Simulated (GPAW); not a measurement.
# Bands by layer and vacuum level of monolayer HfNCl, part 2 of 4

Aim: the bands that angle-resolved photoemission would see on monolayer HfNCl, and the vacuum level. Spin–orbit coupling is left out of the bands unless a step names it.

GPAW 26.7.0; DFT, PBEsol, PAW datasets of GPAW, plane waves, scalar-relativistic.

So far, gap on the k-mesh (eV): step 2 (the crystal that the slab is cut from) 2.25.

**3. Relaxation**

System of this step: HfNCl. The cell holds 6 atoms: 2 Cl, 2 Hf and 2 N. Cell: a = 3.565 Å, b = 3.565 Å, c = 21.205 Å, α = 90.0°, β = 90.0°, γ = 120.0°. It derives from HfNCl. How the cell was made: sheets cut from a layered crystal; 1 sheet. Regions: L1, 1 atom (1 Cl); L2, 2 atoms (1 N and 1 Hf); L3, 2 atoms (1 Hf and 1 N); rest, 1 atom (1 Cl). Vacuum lies along c.

The cut or typed positions aren't at rest, and spectra shift with geometry, so the relaxation comes first.

run.py

```python
import json
import numpy as np
from ase import Atoms
from ase.parallel import paropen
from gpaw import GPAW, PW, FermiDirac, Mixer, MixerDif, setup_paths
from ase.constraints import FixAtoms
from ase.optimize import BFGS

setup_paths.insert(0, '.')
atoms = Atoms(['Cl', 'Hf', 'N', 'N', 'Hf', 'Cl'],
              cell=[[3.564587, 0.0, 0.0], [-1.782293, 3.087023, 0.0], [0.0, 0.0, 21.205207]],
              scaled_positions=[[0.333333, 0.666667, 0.646313], [0.666667, 0.333333, 0.561207], [0.0, 0.0, 0.540273], [0.666667, 0.333333, 0.459727], [0.0, 0.0, 0.438793], [0.333333, 0.666667, 0.353687]],
              pbc=(True, True, True))
params = dict(mode=PW(500),
              xc='PBEsol',
              kpts={'size': (6, 6, 1), 'gamma': True},
              occupations=FermiDirac(0.02),
              nbands=-8,
              maxiter=200,
              txt='gs.txt',
              mixer=Mixer(0.05, 8, 80))
atoms.calc = calc = GPAW(**params)
opt = BFGS(atoms, trajectory='relax.traj', logfile='relax.log')
done = opt.run(fmax=0.03, steps=45)
atoms.get_potential_energy()
ef = calc.get_fermi_level()
nk, ns = len(calc.get_ibz_k_points()), calc.get_number_of_spins()
out = dict(free=atoms.get_potential_energy(force_consistent=True), ef=ef, nel=calc.get_number_of_electrons(), cell=atoms.cell[:], frac=atoms.get_scaled_positions(wrap=False),
           eig=[[calc.get_eigenvalues(k, s) for k in range(nk)] for s in range(ns)], forces=atoms.get_forces(apply_constraint=False), done=bool(done))
out['v'] = calc.get_electrostatic_potential().mean(axis=(0, 1))
with paropen('out.json', 'w') as f:
    json.dump(out, f, default=lambda a: a.tolist())
```

Run with:

```sh
> gpaw-setup -f PBEsol Cl > setup.log
> gpaw-setup -f PBEsol Hf > setup.log
> gpaw-setup -f PBEsol N > setup.log
> OMP_NUM_THREADS=1 mpirun -n 4 gpaw python run.py > run.log
```

Numbers of over 12 decimals in the logs are rounded to 6 here.

The program printed:

```text
__  _  _
 | _ |_)|_||  |
 |__||  | ||/\| - 26.7.0

units:  Angstrom and eV
cores:  4
OpenMP: True

Versions:

Paths:

Git-hashes:

OMP_NUM_THREADS: 1

Environment variables:
  GPAW_CPUPY:          False
  GPAW_DEBUG:          False
  GPAW_MPI_BACKEND:    cgpaw
  GPAW_MPI_OPTIONS:    None
  GPAW_NO_C_EXTENSION: False
  GPAW_NO_GPU_MPI:     False
  GPAW_TRACE:          False
  GPAW_USE_GPUS:       False

Input parameters:
  mode=PW(ecut=500.0),
  kpts=MonkhorstPack(size=(6, 6, 1), gamma=True),
  maxiter=200,
  mixer=Pulay(name='pulay', nmaxold=8, beta=0.05, weight=80, sigma=0.015, g_ss=None),
  nbands=-8,
  occupations=Occupations(name='fermi-dirac', width=0.02, fixmagmom=False),
  xc=XC(name='PBEsol')

Diagonalizing LCAO Hamiltonian
Converting LCAO to pw mode

         Cl

            Hf
       N

            N
       Hf
         Cl

Atoms  # Å, Bohr magnetons
|   | symbol |         x |        y |         z |    initial magnetic moments |
|---|--------|-----------|----------|-----------|-----------------------------|
| 0 |     Cl | -0.000001 | 2.058016 | 13.705201 | ( 0.0000,  0.0000,  0.0000) |
| 1 |     Hf |  1.782295 | 1.029007 | 11.900511 | ( 0.0000,  0.0000,  0.0000) |
| 2 |      N |  0.000000 | 0.000000 | 11.456601 | ( 0.0000,  0.0000,  0.0000) |
| 3 |      N |  1.782295 | 1.029007 |  9.748606 | ( 0.0000,  0.0000,  0.0000) |
| 4 |     Hf |  0.000000 | 0.000000 |  9.304696 | ( 0.0000,  0.0000,  0.0000) |
| 5 |     Cl | -0.000001 | 2.058016 |  7.500006 | ( 0.0000,  0.0000,  0.0000) |

Unit cell  # Å
| periodic |         x |        y |         z |   lengths |     angles |
|----------|-----------|----------|-----------|-----------|------------|
|      yes |  3.564587 | 0.000000 |  0.000000 |  3.564587 |  90.000000 |
|      yes | -1.782293 | 3.087023 |  0.000000 |  3.564587 |  90.000000 |
|      yes |  0.000000 | 0.000000 | 21.205207 | 21.205207 | 119.999992 |

Number of symmetries: 1
Symmetry operations  # r_c * U_cc + t_c -> r_c
|   | kind |            matrix            |
|---|------|------------------------------|
| 0 |  E   |  1, 0, 0,  0, 1, 0,  0, 0, 1 |

BZ-sampling:
  Number of BZ points: 36
  Number of IBZ points: 20

  Monkhorst-Pack size: [6, 6, 1]
  Monkhorst-Pack shift: [0.083333, 0.083333, 0.0]

K-points  # in reciprocal-cell coordinates
|     |                                coordinates |     weight |
|-----|--------------------------------------------|------------|
|   0 | (  0.00000000,   0.00000000,   0.00000000) | 0.02777778 |
|   1 | (  0.00000000,   0.16666667,   0.00000000) | 0.05555556 |
|   2 | (  0.00000000,   0.33333333,   0.00000000) | 0.05555556 |
|   3 | (  0.00000000,   0.50000000,   0.00000000) | 0.02777778 |
|   4 | (  0.16666667,  -0.33333333,   0.00000000) | 0.05555556 |
|   5 | (  0.16666667,  -0.16666667,   0.00000000) | 0.05555556 |
|   6 | (  0.16666667,   0.00000000,   0.00000000) | 0.05555556 |
|   7 | (  0.16666667,   0.16666667,   0.00000000) | 0.05555556 |
|   8 | (  0.16666667,   0.33333333,   0.00000000) | 0.05555556 |
|   9 | (  0.16666667,   0.50000000,   0.00000000) | 0.05555556 |
| ... |                                            |            |
|  19 | (  0.50000000,   0.50000000,   0.00000000) | 0.02777778 |

Plane wave coefficients: 6005
Cutoff: 500.0 eV

Spin-components: 1 (collinear spins)
Bands:           32
Projectors:      32
Spin-degeneracy: 2
Datatype:        complex128

  Storage: CPU
  Wave functions: 61_491_200 bytes (15_372_800 per core)
  Projectors: 59_569_600 bytes (14_892_400 per core)

Parallelization:
  kpt:    4
  domain: 1
  band:   1

Density:
  Valence electrons: 48.0
  Components: 1
  Grid points: [ 20  20 112]
  Charge: 0.0  # |e|

Potential:
  Grid points: [ 20  20 112]

species:
  Cl:
    name:    Chlorine
    Z:       17.0
    valence: 7
    core:    10
    charge:  0.0  # [|e|]
    compensation charges:
      type: gauss
      rc: 0.25  # [Å]
      lmax: 2
    cutoffs:
      filter: 1.40  # [Å]
      core: 1.49  # [Å]
    projectors
    | kind |    occ | energy [eV] | rcut [Å] |
    |------|--------|-------------|----------|
    |   3s |  2.000 |     -20.615 |    0.794 |
    |   3p |  5.000 |      -8.561 |    0.794 |
    |    s |        |       6.597 |    0.794 |
    |    p |        |      18.651 |    0.794 |
    |    d |        |       0.000 |    0.794 |

    Using partial waves for Cl as LCAO basis

  Hf:
    name:    Hafnium
    Z:       72.0
    valence: 12
    core:    60
    charge:  0.0  # [|e|]
    compensation charges:
      type: gauss
      rc: 0.41  # [Å]
      lmax: 2
    cutoffs:
      filter: 2.36  # [Å]
      core: 4.02  # [Å]
    projectors
    | kind |    occ | energy [eV] | rcut [Å] |
    |------|--------|-------------|----------|
    |   5s |  2.000 |     -66.855 |    1.397 |
    |   6s |  2.000 |      -5.120 |    1.397 |
    |   5p |  6.000 |     -35.615 |    1.307 |
    |   6p |  0.000 |      -1.375 |    1.307 |
    |   5d |  2.000 |      -2.724 |    1.334 |
    |    d |        |      24.487 |    1.334 |

    Using partial waves for Hf as LCAO basis

  N:
    name:    Nitrogen
    Z:       7.0
    valence: 5
    core:    2
    charge:  0.0  # [|e|]
    compensation charges:
      type: gauss
      rc: 0.18  # [Å]
      lmax: 2
    cutoffs:
      filter: 1.11  # [Å]
      core: 0.96  # [Å]
    projectors
    | kind |    occ | energy [eV] | rcut [Å] |
    |------|--------|-------------|----------|
    |   2s |  2.000 |     -18.455 |    0.603 |
    |   2p |  3.000 |      -7.035 |    0.529 |
    |    s |        |       8.756 |    0.603 |
    |    p |        |      20.177 |    0.529 |
    |    d |        |       0.000 |    0.577 |

    Using partial waves for N as LCAO basis

Reference energy: -847548.899193  # eV

eigensolver:
  PPCG
  Converge bands: occupied
  niter=2

density mixing:
  Pulay-Mixer
  Linear mixing parameters: 0.05
  Old densities: 8
  Fourier metric: weight=80, sigma=0.015

occupation numbers:
  Fermi-Dirac:
    width: 0.0200  # eV

poisson solver:
  ecut: 4000.0  # eV

xc functional:
  name: PBEsol with 2 nearest neighbor stencil

Initialization done in: 4.034 s

convergence criteria:
- Maximum [total energy] change in last 3 cyles: 0.0005 eV / valence electron
- Maximum integral of absolute [dens]ity change: 0.0001 electrons / valence electron
- Maximum integral of absolute [eigenst]ate change: 4e-08 eV^2 / valence electron
maximum number of iterations: 200

SCF iterations
|iter     |     time |      energy | eigst |  dens |
|---------|----------|-------------|-------|-------|
|iter:   1|       0s |  -53.954214 | +0.05 |       |
[...]
Extrapolated:    -47.658829

dipole moment: (24.425645, -3.858190, -0.000265)  # |e|*Ang

Fermi level: -0.314
Eigenvalues  # (at kpt = [0.000, 0.000, 0.000])
| band index |      eig [eV] | occ [0-2] |
|------------|---------------|-----------|
[...]
|        ... |               |           |
[...]
Gap: 2.301 eV
Transition (v -> c):
  (s=0, k=0, n=23, [0.00, 0.00, 0.00]) -> (s=0, k=14, n=24, [0.33, 0.33, 0.00])
Direct/indirect transitions are different
Direct gap: 2.443 eV
Transition at: (s=0, k=14, n=23, [0.33, 0.33, 0.00])

Forces  # eV/Ang
|        x |        y |        z |
|----------|----------|----------|
[...]
Force computation time: 0.226  # s

         Cl

            Hf

       N
            N
       Hf
         Cl

Atoms  # Å, Bohr magnetons
|   | symbol |         x |        y |         z |    initial magnetic moments |
|---|--------|-----------|----------|-----------|-----------------------------|
| 0 |     Cl | -0.000000 | 2.058014 | 13.682878 | ( 0.0000,  0.0000,  0.0000) |
| 1 |     Hf |  1.782279 | 1.029013 | 11.892947 | ( 0.0000,  0.0000,  0.0000) |
| 2 |      N | -0.000018 | 0.000008 | 11.461605 | ( 0.0000,  0.0000,  0.0000) |
| 3 |      N |  1.782247 | 1.029037 |  9.743694 | ( 0.0000,  0.0000,  0.0000) |
| 4 |     Hf | -0.000047 | 0.000030 |  9.312211 | ( 0.0000,  0.0000,  0.0000) |
| 5 |     Cl | -0.000010 | 2.058023 |  7.522333 | ( 0.0000,  0.0000,  0.0000) |

Unit cell  # Å
| periodic |         x |        y |         z |   lengths |     angles |
|----------|-----------|----------|-----------|-----------|------------|
|      yes |  3.564587 | 0.000000 |  0.000000 |  3.564587 |  90.000000 |
|      yes | -1.782293 | 3.087023 |  0.000000 |  3.564587 |  90.000000 |
|      yes |  0.000000 | 0.000000 | 21.205207 | 21.205207 | 119.999992 |

Initialization done in: 0.394 s

convergence criteria:
- Maximum [total energy] change in last 3 cyles: 0.0005 eV / valence electron
- Maximum integral of absolute [dens]ity change: 0.0001 electrons / valence electron
- Maximum integral of absolute [eigenst]ate change: 4e-08 eV^2 / valence electron
maximum number of iterations: 200

SCF iterations
|iter     |     time |      energy | eigst |  dens |
|---------|----------|-------------|-------|-------|
|iter:   1|      77s |  -47.667572c| -2.25 |       |
[...]
|iter:  12|      92s |  -47.656456c| -7.18 | -4.41c|
|iter:  13|      93s |  -47.656456c| -7.79c| -4.77c|

Converged in 13 steps
SCF loop duration: 16.530 s (1.272 s/step)
Energy contributions relative to reference atoms: (reference = -847548.899193)

Energy contributions:
  Kinetic:          35.882058
  Coulomb:         -38.860633
  Zero:             -0.665101
  External:          0.000000
  Xc:              -44.012779
  Entropy:          -0.000000
  Spinorbit:         0.000000
  ----------------------------
  Free energy:     -47.656456
  Extrapolated:    -47.656456

dipole moment: (33.288486, -19.219190, -0.000396)  # |e|*Ang

Fermi level: -0.314
Eigenvalues  # (at kpt = [0.000, 0.000, 0.000])
| band index |      eig [eV] | occ [0-2] |
|------------|---------------|-----------|
[...]
|        ... |               |           |
[...]
Gap: 2.274 eV
Transition (v -> c):
  (s=0, k=0, n=23, [0.00, 0.00, 0.00]) -> (s=0, k=14, n=24, [0.33, 0.33, 0.00])
Direct/indirect transitions are different
Direct gap: 2.396 eV
Transition at: (s=0, k=14, n=23, [0.33, 0.33, 0.00])

Forces  # eV/Ang
|        x |        y |        z |
|----------|----------|----------|
[...]
|  0.00014 | -0.00009 | -0.24053 |  # Hf   4
| -0.00009 |  0.00005 |  0.01196 |  # Cl   5

Force computation time: 0.222  # s

         Cl

            Hf
       N

            N
       Hf
         Cl

Atoms  # Å, Bohr magnetons
|   | symbol |         x |        y |         z |    initial magnetic moments |
|---|--------|-----------|----------|-----------|-----------------------------|
| 0 |     Cl | -0.000001 | 2.058015 | 13.693576 | ( 0.0000,  0.0000,  0.0000) |
| 1 |     Hf |  1.782288 | 1.029010 | 11.903467 | ( 0.0000,  0.0000,  0.0000) |
| 2 |      N | -0.000005 | 0.000002 | 11.459527 | ( 0.0000,  0.0000,  0.0000) |
| 3 |      N |  1.782270 | 1.029022 |  9.745698 | ( 0.0000,  0.0000,  0.0000) |
| 4 |     Hf | -0.000014 | 0.000009 |  9.301734 | ( 0.0000,  0.0000,  0.0000) |
| 5 |     Cl | -0.000004 | 2.058019 |  7.511631 | ( 0.0000,  0.0000,  0.0000) |

Unit cell  # Å
| periodic |         x |        y |         z |   lengths |     angles |
|----------|-----------|----------|-----------|-----------|------------|
|      yes |  3.564587 | 0.000000 |  0.000000 |  3.564587 |  90.000000 |
|      yes | -1.782293 | 3.087023 |  0.000000 |  3.564587 |  90.000000 |
|      yes |  0.000000 | 0.000000 | 21.205207 | 21.205207 | 119.999992 |

Initialization done in: 0.403 s

convergence criteria:
- Maximum [total energy] change in last 3 cyles: 0.0005 eV / valence electron
- Maximum integral of absolute [dens]ity change: 0.0001 electrons / valence electron
- Maximum integral of absolute [eigenst]ate change: 4e-08 eV^2 / valence electron
maximum number of iterations: 200

SCF iterations
|iter     |     time |      energy | eigst |  dens |
|---------|----------|-------------|-------|-------|
|iter:   1|      95s |  -47.666202c| -2.43 |       |
|iter:   2|      96s |  -47.664160c| -4.18 | -2.63 |
|iter:   3|      97s |  -47.660082c| -3.13 | -2.70 |
|iter:   4|      99s |  -47.660037c| -4.82 | -2.95 |
|iter:   5|     100s |  -47.659171c| -4.32 | -3.00 |
|iter:   6|     101s |  -47.659104c| -4.84 | -3.24 |
|iter:   7|     103s |  -47.659016c| -4.87 | -3.27 |
|iter:   8|     104s |  -47.659021c| -5.72 | -3.76 |
|iter:   9|     105s |  -47.659007c| -5.37 | -3.67 |
|iter:  10|     107s |  -47.659006c| -6.12 | -4.04c|
|iter:  11|     108s |  -47.659005c| -7.20 | -4.09c|
|iter:  12|     110s |  -47.659004c| -6.70 | -4.39c|
|iter:  13|     110s |  -47.659004c| -7.46c| -4.99c|

Converged in 13 steps
SCF loop duration: 16.775 s (1.290 s/step)
Energy contributions relative to reference atoms: (reference = -847548.899193)

Energy contributions:
  Kinetic:          34.103374
  Coulomb:         -37.376122
  Zero:             -0.668949
  External:          0.000000
  Xc:              -43.717307
  Entropy:          -0.000000
  Spinorbit:         0.000000
  ----------------------------
  Free energy:     -47.659004
  Extrapolated:    -47.659004

dipole moment: (33.295559, -19.223211, -0.000034)  # |e|*Ang

Fermi level: -0.314
Eigenvalues  # (at kpt = [0.000, 0.000, 0.000])
| band index |      eig [eV] | occ [0-2] |
|------------|---------------|-----------|
[...]
|        ... |               |           |
[...]
|         24 |         2.155 |     0.000 |
|         25 |         2.155 |     0.000 |
|         26 |         2.588 |     0.000 |
|         27 |         3.312 |     0.000 |
|         28 |         3.312 |     0.000 |
|         29 |         3.563 |     0.000 |
|         30 |         4.016 |     0.000 |
|         31 |         4.829 |     0.000 |

Gap: 2.297 eV
Transition (v -> c):
  (s=0, k=0, n=23, [0.00, 0.00, 0.00]) -> (s=0, k=14, n=24, [0.33, 0.33, 0.00])
Direct/indirect transitions are different
Direct gap: 2.434 eV
Transition at: (s=0, k=14, n=23, [0.33, 0.33, 0.00])

Forces  # eV/Ang
|        x |       y |        z |
|----------|---------|----------|
| -0.00001 | 0.00000 | -0.02852 |  # Cl   0
| -0.00006 | 0.00003 |  0.02821 |  # Hf   1
| -0.00003 | 0.00002 | -0.01597 |  # N    2
| -0.00007 | 0.00004 |  0.01565 |  # N    3
| -0.00004 | 0.00003 | -0.02781 |  # Hf   4
| -0.00004 | 0.00003 |  0.02851 |  # Cl   5

Force computation time: 0.298  # s

timing:  # [seconds]
  Total:  116.501  # ━━━━━━━━━━━━━━━━━━━━━━━━━━━━━━━━━━━━━━━━━━━━━━━━━━━━━━━━
  Init:     3.464  # ━╸
  SCF:    107.824  # ━━━━━━━━━━━━━━━━━━━━━━━━━━━━━━━━━━━━━━━━━━━━━━━━━━━━
  Forces:   1.773  # ━
  Move:     2.423  # ━

Max RSS: 268.527  # MiB
```

Wall time 2 min (4 MPI ranks of Intel Xeon 6975P-C (Granite Rapids), shared host); 7.8 min of CPU time.

Relaxation path:

| step | energy less that of the first step (eV) | largest force (eV/Å) |
| --- | --- | --- |
| 1 | 0.0000 | 0.1818 |
| 2 | -0.0013 | 0.1068 |
| 3 | -0.0022 | 0.0478 |
| 4 | -0.0023 | 0.0472 |
| 5 | -0.0025 | 0.0368 |
| 6 | -0.0001 | 0.2435 |
| 7 | -0.0027 | 0.0285 |

The atoms that moved most (Å):

| atom | dx | dy | dz | length |
| --- | --- | --- | --- | --- |
| Cl6 | 0.000 | 0.000 | 0.012 | 0.012 |
| Cl1 | 0.000 | 0.000 | -0.012 | 0.012 |

Final coordinates:

```xyz
6
Lattice="3.5646 0.0000 0.0000 -1.7823 3.0870 0.0000 0.0000 0.0000 21.2052" Properties=species:S:1:pos:R:3
Cl    0.0000    2.0580   13.6936
Hf    1.7823    1.0290   11.9035
N     0.0000    0.0000   11.4595
N     1.7823    1.0290    9.7457
Hf    0.0000    0.0000    9.3017
Cl    0.0000    2.0580    7.5116
```

A gap read on the k-mesh alone can miss the band edges.

This step gave:

```yaml
fermi_energy: -0.3139 eV
gap_on_the_k_mesh: 2.297 eV
ionisation_potential_upper_face: 6.634 eV
upper_vacuum_level_less_the_lowest_empty_level_kohn_sham_affinity: 4.336 eV
ionisation_potential_lower_face: 6.634 eV
```

The relaxation ends 0.4 meV an atom lower, with a reported largest force of 0.029 eV/Å.

(Part 2 of 4 ends here.)

[Logs are printed without paths, hosts, clocks, repeated set-up lines and the standing remarks that a program may print on its own settings, such as how far it seeks lower states.]

[Hosts, paths, dates, database ids (printed as entryN), source tags and the programs' standing remarks are cut or masked in the printed files.]

[Maps of the electrostatic potential energy from the unnamed code leave out the sawtooth potential of an applied field or a dipole correction, so their vacuum need not be flat; work functions include it.]
